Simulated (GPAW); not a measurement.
AgBr (Fm-3m), treated twice.

The database entry behind the starting cell differs from later determinations by our own check (about 0.6 % short of the room-temperature cell), so it need not match the best structure at ambient conditions.

```
Ag Br
1.0
     0.00000    2.87015    2.87015
     2.87015    0.00000    2.87015
     2.87015    2.87015    0.00000
Ag Br
1 1
Cartesian
  0.0000 0.0000 0.0000
  2.8702 2.8702 2.8702
```

The cell and positions come from the Crystallography Open Database and are kept as given unless a step says otherwise.

The first (GPAW, G0W0 on PBE, PAW, 6×6×6 mesh, 248 bands, screening to 175 eV, Godby-Needs plasmon pole) moved the gap on the mesh from 0.65 eV to 1.55 eV.

Q: What gap does the second give (GPAW, G0W0 with rALDA vertex on PBE, PAW, 6×6×6 mesh, 115 bands, screening to 105 eV, Godby-Needs plasmon pole)?

1.73 eV, that is +0.19 eV from the first. 

These stock PAW sets were not made for GW; the filled d or f shell of Br lies in the frozen core, which bears on start and correction.

In the G0W0 with rALDA vertex run levels were corrected at 2 k points alone, so a gap called «on the mesh» is the least over those, and an edge elsewhere would be missed.

Wall times in the study that this comes from, which may hold more runs than are used here (GPAW, PBE, AgBr, 2 atoms, k-mesh 6×6×6, cutoff 450 eV), all on 4 MPI ranks of Arm Neoverse V1, shared host:

| run | bands | screening cutoff | frequencies | wall time |
| --- | --- | --- | --- | --- |
| states at fixed density | 258 | – | – | 9.9 s |
| GW | 248 | 175 eV | plasmon pole | 18 min |
| GW | 115 | 105 eV | plasmon pole | 2.7 min |

Each time is that of one step. Some steps read the files of earlier runs, which need not all be listed here.

[Paths, hosts, dates, memory and timing lines, banners, echoed tables and standing remarks are left out of the program output.]

[Logs are printed without paths, hosts, clocks, repeated set-up lines and the standing remarks that a program may print on its own settings, such as how far it seeks lower states.]

[Runs of the session that timed out or met a known fault of the program may be left out.]

[Hosts, paths, dates, database ids (printed as entryN), source tags and the programs' standing remarks are cut or masked in the printed files.]
